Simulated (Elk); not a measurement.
**CsCaF3 (Pm-3m): optical spectra by all-electron TDDFT kernels and BSE**

Can a cheap TDDFT kernel stand in for the Bethe-Salpeter equation in CsCaF3 (Pm-3m)?

Program: Elk 11.2.3 (patched build). Level of theory: LDA with a scissors shift, linear response and BSE, all-electron APW+lo. Results are calculated unless marked as measured.

### 1. The starting structure

It takes space group Pm-3m (No. 221, cubic). Conventional cell: a = 4.521 Å, b = 4.521 Å, c = 4.521 Å, α = 90.00°, β = 90.00°, γ = 90.00°. Nearest to Cs lie 12 F at 3.20 Å. Nearest to Ca lie 6 F at 2.26 Å. Nearest to F lie 2 Ca at 2.26 Å and 4 Cs at 3.20 Å. Farther neighbours and most contacts between anions are not listed.

The cell and positions are those that the Materials Project relaxed with its own functionals (PBE, PBE+U or r2SCAN), kept fixed. Spin-orbit coupling is left out unless a step names it.

### 2. Ground state

Input file elk.in:

```
tasks
  0

xctype
  3

rgkmax
  8.5

gmaxvr
  18.0

lmaxapw
  10

lmaxo
  8

nxlo
  2

lorbcnd
  .true.

autolinengy
  .true.

tshift
  .false.

ngridk
  4 4 4

swidth
  0.0005

maxscl
  80

sppath
  './'

avec
  8.5425655846 0.0000000000 0.0000000000
  0.0000000000 8.5425655846 0.0000000000
  0.0000000000 0.0000000000 8.5425655846

atoms
  3
  'Cs.in'
  1
  0.0000000000 0.0000000000 0.0000000000
  'Ca.in'
  1
  0.5000000000 0.5000000000 0.5000000000
  'F.in'
  3
  0.0000000000 0.5000000000 0.5000000000
  0.5000000000 0.0000000000 0.5000000000
  0.5000000000 0.5000000000 0.0000000000
```

Command:

```bash
> OMP_NUM_THREADS=4 elk > log
```

Numbers of over 12 decimals in the logs are rounded to 6 here.

What it wrote:

```text
┌─────────────────────────┐
│ Elk code version 11.2.3 │
└─────────────────────────┘

All units are atomic (Hartree, Bohr, etc.)

┌─────────────────────────────────────────────────┐
│ Ground-state run starting from atomic densities │
└─────────────────────────────────────────────────┘

Lattice vectors :
   8.542565585       0.000000000       0.000000000
   0.000000000       8.542565585       0.000000000
   0.000000000       0.000000000       8.542565585

Reciprocal lattice vectors :
  0.7355150212       0.000000000       0.000000000
   0.000000000      0.7355150212       0.000000000
   0.000000000       0.000000000      0.7355150212

Unit cell volume      :    623.3973692
Brillouin zone volume :   0.3979006420

Muffin-tin inner radius fraction :   0.1000000000E-01

Nuclei treated as point charges

Species : 1 (Cs)
 parameters loaded from : Cs.in
 name : caesium
 nuclear charge    :   -55.00000000
 electronic charge :    55.00000000
 atomic mass :    242271.8146
 muffin-tin radius :    2.800000000
 number of radial points in muffin-tin :    697
 inner part over the whole radius :   0.9860525787E-02
 number on inner part of muffin-tin    :    498
 approximate nuclear radius :   0.9115647269E-04
 number of mesh points to nuclear radius :    252
 atomic positions (lattice), magnetic fields (Cartesian) :
  1 :   0.00000000  0.00000000  0.00000000    0.00000000  0.00000000  0.00000000

Species : 2 (Ca)
 parameters loaded from : Ca.in
 name : calcium
 nuclear charge    :   -20.00000000
 electronic charge :    20.00000000
 atomic mass :    73057.72475
 muffin-tin radius :    2.302517887
 number of radial points in muffin-tin :    497
 inner part over the whole radius :   0.9938458213E-02
 number on inner part of muffin-tin    :    349
 approximate nuclear radius :   0.6614485811E-04
 number of mesh points to nuclear radius :    161
 atomic positions (lattice), magnetic fields (Cartesian) :
  1 :   0.50000000  0.50000000  0.50000000    0.00000000  0.00000000  0.00000000

Species : 3 (F)
 parameters loaded from : F.in
 name : fluorine
 nuclear charge    :   -9.000000000
 electronic charge :    9.000000000
 atomic mass :    34631.97045
 muffin-tin radius :    1.918764906
 number of radial points in muffin-tin :    297
 inner part over the whole radius :   0.9827383653E-02
 number on inner part of muffin-tin    :    205
 approximate nuclear radius :   0.5278478738E-04
 number of mesh points to nuclear radius :     88
 atomic positions (lattice), magnetic fields (Cartesian) :
  1 :   0.00000000  0.50000000  0.50000000    0.00000000  0.00000000  0.00000000
  2 :   0.50000000  0.00000000  0.50000000    0.00000000  0.00000000  0.00000000
  3 :   0.50000000  0.50000000  0.00000000    0.00000000  0.00000000  0.00000000

Total number of atoms per unit cell :    5
Total muffin-tin volume :    231.8567237
[...]
Coulomb                     :     -17781.107430302
 Coulomb potential           :     -14256.242201920
 nuclear-nuclear             :     -836.29838422937
 electron-nuclear            :     -19647.156942306
 Hartree                     :      2702.3478962330
 Madelung                    :     -10652.986329342
 xc potential                :     -345.71494605874
 exchange                    :     -242.48229776254
 correlation                 :     -8.904575
 electron entropic           :    -0.10998896115902E-11
 total energy                :     -8761.8770599116

Difference between fixed linearisation and Fermi energies (dlefe) :  -0.6618586853E-01

Density of states at Fermi energy :   0.2000117283E-06
 (states/Hartree/unit cell)

Estimated indirect band gap :   0.2991768514
 from k-point 10 to k-point 1
Estimated direct band gap   :   0.3002555787
 at k-point 1

Charges :
 core                        :    52.00000000
 valence                     :    50.00000000
 interstitial                :    3.765971240
 muffin-tins (core leakage)
  species : 1 (Cs)
   atom 1                    :    52.84698623     (  0.9125924485E-05)
  species : 2 (Ca)
   atom 1                    :    18.00362897     ( -0.3404162850E-05)
  species : 3 (F)
   atom 1                    :    9.127804523     ( -0.4677644452E-05)
[...]
total in muffin-tins        :    98.23402876
 total calculated charge     :    101.9998158
 total charge                :    102.0000000
 error                       :   0.1841883998E-03

[... loops left out ...]

┌──────────────────┐
│ Loop number : 15 │
└──────────────────┘

Energies :
 Fermi                       :     0.11308870190535E-01
 sum of occupied eigenvalues :     -5318.9214387780
 electron kinetic            :      9267.8230618304
 core electron kinetic       :      8906.8463570507
 Coulomb                     :     -17778.520179718
 Coulomb potential           :     -14254.499612903
 nuclear-nuclear             :     -836.29838422937
 electron-nuclear            :     -19643.899152006
 Hartree                     :      2701.6773565174
 Madelung                    :     -10651.270373267
 xc potential                :     -332.24488770578
 exchange                    :     -241.86496666991
 correlation                 :     -8.879450
 electron entropic           :    -0.11611506817032E-11
 total energy                :     -8761.4415349708

Difference between fixed linearisation and Fermi energies (dlefe) :  -0.6678668671E-01

Density of states at Fermi energy :   0.1999958902E-06
 (states/Hartree/unit cell)

Estimated indirect band gap :   0.2505731128
 from k-point 10 to k-point 1
Estimated direct band gap   :   0.2513808924
 at k-point 1

Charges :
 core                        :    52.00000000
 valence                     :    50.00000000
 interstitial                :    4.257959466
 muffin-tins (core leakage)
  species : 1 (Cs)
[...]
species : 2 (Ca)
[...]
species : 3 (F)
[...]
atom 2                    :    8.874815702     ( -0.4677641738E-05)
   atom 3                    :    8.874815702     ( -0.4677641738E-05)
 total in muffin-tins        :    97.74204053
 total calculated charge     :    101.9998275
 total charge                :    102.0000000
 error                       :   0.1724502631E-03

┌──────────────────────────────┐
│ Self-consistent loop stopped │
└──────────────────────────────┘

Wrote STATE.OUT
```

Elapsed: 36 s, on 4 threads of Arm Neoverse V1, shared host; peak memory 0.41 GiB; 1.9 min of CPU time.

Gap 6.82 eV, least direct gap 6.84 eV on this mesh.

### 3. TB09 potential

The TB09 potential is fitted to give wider gaps than a GGA at the cost of a density functional; the difference of the two least direct gaps sets the scissors shift.

elk.in: that of step 2 with these lines changed.

```diff
@@ -4,3 +4,3 @@
 xctype
-  3
+  100 208 12
 
@@ -18,9 +18,3 @@
 
-nxlo
-  2
-
 lorbcnd
-  .true.
-
-autolinengy
   .true.
@@ -37,3 +31,12 @@
 maxscl
-  80
+  35
+
+mixtype
+  3
+
+epspot
+  1.e-5
+
+epsengy
+  1.0
```

Command:

```bash
> OMP_NUM_THREADS=4 elk > log
```

What it wrote:

```text
┌─────────────────────────┐
│ Elk code version 11.2.3 │
└─────────────────────────┘

All units are atomic (Hartree, Bohr, etc.)

┌─────────────────────────────────────────────────┐
│ Ground-state run starting from atomic densities │
└─────────────────────────────────────────────────┘

Lattice vectors :
   8.542565585       0.000000000       0.000000000
   0.000000000       8.542565585       0.000000000
   0.000000000       0.000000000       8.542565585

Reciprocal lattice vectors :
  0.7355150212       0.000000000       0.000000000
[...]
muffin-tins (core leakage)
  species : 1 (Cs)
[...]
species : 2 (Ca)
[...]
species : 3 (F)
[...]
atom 2                    :    9.102671312     ( -0.2921011615E-06)
   atom 3                    :    9.102671312     ( -0.2921011615E-06)
 total in muffin-tins        :    98.59588704
 total calculated charge     :    101.9997731
 total charge                :    102.0000000
 error                       :   0.2269495972E-03

Tran-Blaha '09 constant c :    1.460976009

┌──────────────────────────────┐
│ Self-consistent loop stopped │
└──────────────────────────────┘

Wrote STATE.OUT
[key lines of the parts left out:]
total energy                :     -8509.3325285377
```

Run time: 2.5 min. Hardware: 4 threads; peak memory 0.52 GiB.

Gap 9.87 eV, least direct gap 9.94 eV on this mesh. The potential's own target was not met, but the gap had settled. The shift taken is 3.097 eV.

### 4. Shifted mesh for spectra

Spectra converge faster on a mesh shifted off the symmetry points, so the states are solved again there.

elk.in: that of step 3 with these lines changed.

```diff
@@ -4,3 +4,3 @@
 xctype
-  100 208 12
+  3
 
@@ -18,3 +18,9 @@
 
+nxlo
+  2
+
 lorbcnd
+  .true.
+
+autolinengy
   .true.
@@ -31,12 +37,9 @@
 maxscl
-  35
+  80
 
-mixtype
-  3
+vkloff
+  0.05 0.15 0.25
 
-epspot
-  1.e-5
-
-epsengy
-  1.0
+nempty
+  10
```

Command:

```bash
> OMP_NUM_THREADS=4 elk > log
```

What it wrote:

```text
┌─────────────────────────┐
│ Elk code version 11.2.3 │
└─────────────────────────┘

All units are atomic (Hartree, Bohr, etc.)

┌─────────────────────────────────────────────────┐
│ Ground-state run starting from atomic densities │
└─────────────────────────────────────────────────┘

Lattice vectors :
   8.542565585       0.000000000       0.000000000
   0.000000000       8.542565585       0.000000000
   0.000000000       0.000000000       8.542565585

Reciprocal lattice vectors :
  0.7355150212       0.000000000       0.000000000
[...]
interstitial                :    4.258004825
 muffin-tins (core leakage)
  species : 1 (Cs)
[...]
species : 2 (Ca)
[...]
species : 3 (F)
[...]
atom 2                    :    8.874796304     ( -0.4677641962E-05)
   atom 3                    :    8.874796304     ( -0.4677641962E-05)
 total in muffin-tins        :    97.74199517
 total calculated charge     :    101.9998308
 total charge                :    102.0000000
 error                       :   0.1691597513E-03

┌──────────────────────────────┐
│ Self-consistent loop stopped │
└──────────────────────────────┘

Wrote STATE.OUT
[key lines of the parts left out:]
total energy                :     -8761.4415142729
```

The job ended after 2.9 min (4 threads; peak memory 0.54 GiB; 11 min of CPU time).

Gap 6.91 eV, least direct gap 6.94 eV on this mesh.

### 5. Independent particles

The simplest spectrum: a sum over transitions, no local fields.

elk.in: that of step 4 with these lines changed.

```diff
@@ -1,3 +1,4 @@
 tasks
-  0
+  120
+  121
 
@@ -33,8 +34,2 @@
 
-swidth
-  0.0005
-
-maxscl
-  80
-
 vkloff
@@ -44,2 +39,20 @@
   10
+
+swidth
+  0.00551
+
+scissor
+  0.11382
+
+gmaxrf
+  2.5
+
+wplot
+  378 100 0
+  0.0 0.6959
+
+optcomp
+  1 1
+  2 2
+  3 3
```

Command:

```bash
> OMP_NUM_THREADS=4 elk > log
```

What it wrote:

```text
┌─────────────────────────────────┐
│ Elk code version 11.2.3 started │
└─────────────────────────────────┘

┌────────────────────┐
│ Current task : 120 │
└────────────────────┘
Info(checkmt): changed muffin-tin radius of species 2 (Ca) from   2.4000 to   2.3025
Info(checkmt): changed muffin-tin radius of species 3 (F) from   2.0000 to   1.9188

Info(genpmat): 1 of 64 k-points
Info(genpmat): 2 of 64 k-points
[... further progress lines ...]

Info(writepmat):
 momentum matrix elements written to file PMAT.OUT

┌────────────────────┐
│ Current task : 121 │
└────────────────────┘
Info(dielectric): 1 of 64 k-points
Info(dielectric): 2 of 64 k-points
[... further progress lines ...]

Info(dielectric):
 dielectric tensor written to EPSILON_ij.OUT
 optical conductivity written to SIGMA_ij.OUT
 for components
  i = 1, j = 1
  i = 2, j = 2
  i = 3, j = 3

┌──────────────────┐
│ Elk code stopped │
└──────────────────┘
```

Run time: 7.1 s. Hardware: 4 threads; peak memory 0.33 GiB; 27 s of CPU time.

ε(0) = 2.25, tallest peak 4.12 at 12.22 eV.

### 6. RPA with local fields

Local fields come in through the Hartree kernel.

elk.in: that of step 5 with these lines changed.

```diff
@@ -1,4 +1,3 @@
 tasks
-  120
-  121
+  320
 
@@ -47,3 +46,3 @@
 gmaxrf
-  2.5
+  1.5
 
@@ -57,2 +56,5 @@
   3 3
+
+fxctype
+  1
```

Command:

```bash
> OMP_NUM_THREADS=4 elk > log
```

What it wrote:

```text
┌─────────────────────────────────┐
│ Elk code version 11.2.3 started │
└─────────────────────────────────┘

┌────────────────────┐
│ Current task : 320 │
└────────────────────┘
Info(checkmt): changed muffin-tin radius of species 2 (Ca) from   2.4000 to   2.3025
Info(checkmt): changed muffin-tin radius of species 3 (F) from   2.0000 to   1.9188
Info(tddftlr): 1 of 64 k-points
Info(tddftlr): 2 of 64 k-points
[... further progress lines ...]

Info(tddftlr):
 Dielectric tensor written to EPSILON_TDDFT_ij.OUT
 Inverse written to EPSINV_TDDFT_ij.OUT
 Macroscopic part written to EPSM_TDDFT_ij.OUT
 for components
  i = 1, j = 1
  i = 2, j = 2
  i = 3, j = 3

 Faraday angle parameters Δδ and Δβ written to FARADAY.OUT
 MOKE Kerr angle written to KERR_TDDFT.OUT
 Magnetic linear dichroism (MLD) spectrum written to MLD.OUT

 Note that the q-vector is zero and therefore the head of the
 tensor is a 3 × 3 matrix and the wings are 3 × ngrf matrices

┌──────────────────┐
│ Elk code stopped │
└──────────────────┘
```

Elapsed: 68 s, on 4 threads; peak memory 0.36 GiB.

ε(0) = 2.08, tallest peak 3.92 at 12.27 eV.

### 7. Bootstrap kernel

The bootstrap kernel is long-ranged and tied to the screening, and can bind an exciton.

elk.in: that of step 6 with these lines changed.

```diff
@@ -58,3 +58,3 @@
 fxctype
-  1
+  210
```

Command:

```bash
> OMP_NUM_THREADS=4 elk > log
```

What it wrote:

```text
┌─────────────────────────────────┐
│ Elk code version 11.2.3 started │
└─────────────────────────────────┘

┌────────────────────┐
│ Current task : 320 │
└────────────────────┘
Info(checkmt): changed muffin-tin radius of species 2 (Ca) from   2.4000 to   2.3025
Info(checkmt): changed muffin-tin radius of species 3 (F) from   2.0000 to   1.9188
Info(tddftlr): 1 of 64 k-points
Info(tddftlr): 2 of 64 k-points
[... further progress lines ...]
Info(tddftlr): done 10 bootstrap iterations
 head of matrix v⁻¹⸍² f_xc v⁻¹⸍² :   0.3204306731
  multiplied by -4π gives α :   -4.026650595
Info(tddftlr): done 20 bootstrap iterations
 head of matrix v⁻¹⸍² f_xc v⁻¹⸍² :   0.3202341955
  multiplied by -4π gives α :   -4.024181584

Info(tddftlr):
 Dielectric tensor written to EPSILON_TDDFT_ij.OUT
 Inverse written to EPSINV_TDDFT_ij.OUT
 Macroscopic part written to EPSM_TDDFT_ij.OUT
 for components
  i = 1, j = 1
  i = 2, j = 2
  i = 3, j = 3

 Faraday angle parameters Δδ and Δβ written to FARADAY.OUT
 MOKE Kerr angle written to KERR_TDDFT.OUT
 Magnetic linear dichroism (MLD) spectrum written to MLD.OUT

 Note that the q-vector is zero and therefore the head of the
 tensor is a 3 × 3 matrix and the wings are 3 × ngrf matrices

┌──────────────────┐
│ Elk code stopped │
└──────────────────┘
```

Wall time 68 s (4 threads); peak memory 0.36 GiB; 4.4 min of CPU time.

ε(0) = 2.54, tallest peak 9.57 at 11.42 eV.

### 8. Adiabatic LDA kernel

A local kernel lacks the 1/q² term that binds excitons in a solid.

elk.in: that of step 7 with these lines changed.

```diff
@@ -58,3 +58,3 @@
 fxctype
-  210
+  3
```

Command:

```bash
> OMP_NUM_THREADS=4 elk > log
```

What it wrote:

```text
┌─────────────────────────────────┐
│ Elk code version 11.2.3 started │
└─────────────────────────────────┘

┌────────────────────┐
│ Current task : 320 │
└────────────────────┘
Info(checkmt): changed muffin-tin radius of species 2 (Ca) from   2.4000 to   2.3025
Info(checkmt): changed muffin-tin radius of species 3 (F) from   2.0000 to   1.9188
Info(tddftlr): 1 of 64 k-points
Info(tddftlr): 2 of 64 k-points
[... further progress lines ...]

Info(tddftlr):
 Dielectric tensor written to EPSILON_TDDFT_ij.OUT
 Inverse written to EPSINV_TDDFT_ij.OUT
 Macroscopic part written to EPSM_TDDFT_ij.OUT
 for components
  i = 1, j = 1
  i = 2, j = 2
  i = 3, j = 3

 Faraday angle parameters Δδ and Δβ written to FARADAY.OUT
 MOKE Kerr angle written to KERR_TDDFT.OUT
 Magnetic linear dichroism (MLD) spectrum written to MLD.OUT

 Note that the q-vector is zero and therefore the head of the
 tensor is a 3 × 3 matrix and the wings are 3 × ngrf matrices

┌──────────────────┐
│ Elk code stopped │
└──────────────────┘
```

Wall time 73 s (4 threads); peak memory 0.36 GiB.

ε(0) = 2.13, tallest peak 4.07 at 12.22 eV.

### 9. Inverse dielectric matrix

The static inverse dielectric matrix screens the electron-hole attraction in the next steps.

elk.in: that of step 8 with these lines changed.

```diff
@@ -1,3 +1,3 @@
 tasks
-  320
+  180
 
@@ -46,3 +46,3 @@
 gmaxrf
-  1.5
+  2.5
 
@@ -56,5 +56,2 @@
   3 3
-
-fxctype
-  3
```

Command:

```bash
> OMP_NUM_THREADS=4 elk > log
```

What it wrote:

```text
┌─────────────────────────────────┐
│ Elk code version 11.2.3 started │
└─────────────────────────────────┘

┌────────────────────┐
│ Current task : 180 │
└────────────────────┘
Info(checkmt): changed muffin-tin radius of species 2 (Ca) from   2.4000 to   2.3025
Info(checkmt): changed muffin-tin radius of species 3 (F) from   2.0000 to   1.9188

Info(epsinv): 1 of 10 q-points
Info(epsinv): 2 of 10 q-points
[... further progress lines ...]

Info(writeepsinv):
 inverse RPA dielectric function, ϵ⁻¹(G,G',q,w), written to EPSINV.OUT

┌──────────────────┐
│ Elk code stopped │
└──────────────────┘
```

It took 26 min on 4 threads; peak memory 0.37 GiB; 1.7 h of CPU time.

### 10. BSE

Light makes an electron and a hole together. The Bethe-Salpeter equation adds their screened attraction and their exchange, in a window of bands around the gap.

elk.in: that of step 9 with these lines changed.

```diff
@@ -1,3 +1,5 @@
 tasks
-  180
+  185
+  186
+  187
 
@@ -57,2 +59,8 @@
 
+nvbse
+  4
+
+ncbse
+  4
+
 sppath
```

Command:

```bash
> OMP_NUM_THREADS=4 elk > log
```

What it wrote:

```text
┌─────────────────────────────────┐
│ Elk code version 11.2.3 started │
└─────────────────────────────────┘

┌────────────────────┐
│ Current task : 185 │
└────────────────────┘
Info(checkmt): changed muffin-tin radius of species 2 (Ca) from   2.4000 to   2.3025
Info(checkmt): changed muffin-tin radius of species 3 (F) from   2.0000 to   1.9188

Info(writehmlbse): setting up BSE Hamiltonian matrix
Info(hmlxbse): 1 of 64 k-points
Info(hmlxbse): 2 of 64 k-points
[... further progress lines ...]

Info(writehmlbse): BSE Hamiltonian matrix written to HMLBSE.OUT

┌────────────────────┐
│ Current task : 186 │
└────────────────────┘
Info(writeevbse): diagonalising the BSE Hamiltonian matrix

Info(writeevbse):
 BSE eigenvectors and eigenvalues written to EVBSE.OUT
 BSE eigenvalues written to EIGVAL_BSE.OUT

┌────────────────────┐
│ Current task : 187 │
└────────────────────┘

Info(dielectric_bse):
 dielectric tensor written to EPSILON_BSE_ij.OUT
 for components
  i = 1, j = 1
  i = 2, j = 2
  i = 3, j = 3

┌──────────────────┐
│ Elk code stopped │
└──────────────────┘
```

It took 4.3 min on 4 threads; peak memory 0.4 GiB; 20 min of CPU time.

ε(0) = 1.27, tallest peak 2.88 at 9.97 eV; lowest state 8.904 eV.

The ε₂, BSE has structure finer than the step of the table below, so its rows give means over 1 eV, whole bins alone (the curve runs from 0 to 18.9 eV). Peaks (eV: height): 8.9: 2.09, 10.0: 2.88.

Broadening 0.15 eV; scissors 3.10 eV from TB09; shifted mesh; transition window only; mean of xx, yy and zz. Limits: finite bands, cutoff and mesh; exciton not shown settled in the k mesh. Table of ε₂, BSE by photon energy; means over each step:

photon energy (eV), ε₂, BSE and a bar:
```
        1       0.00 
        2       0.00 
        3       0.00 
        4       0.00 
        5       0.01 
        6       0.01 
        7       0.03 
        8       0.11 ##
        9       1.10 #################
       10       1.91 ##############################
       11       0.63 ##########
       12       0.21 ###
       13       0.03 #
       14       0.01 
       15       0.01 
       16       0.01 
       17       0.00 
       18       0.00
```

(Continued in part 2 of 2.)

[Paths, hosts, dates, memory and timing lines, banners, echoed tables and standing remarks are left out of the program output.]

[Logs are printed without paths, hosts, clocks, repeated set-up lines and the standing remarks that a program may print on its own settings, such as how far it seeks lower states.]

[Runs of the session that timed out or met a known fault of the program may be left out.]

[Hosts, paths, dates, database ids (printed as entryN), source tags and the programs' standing remarks are cut or masked in the printed files.]
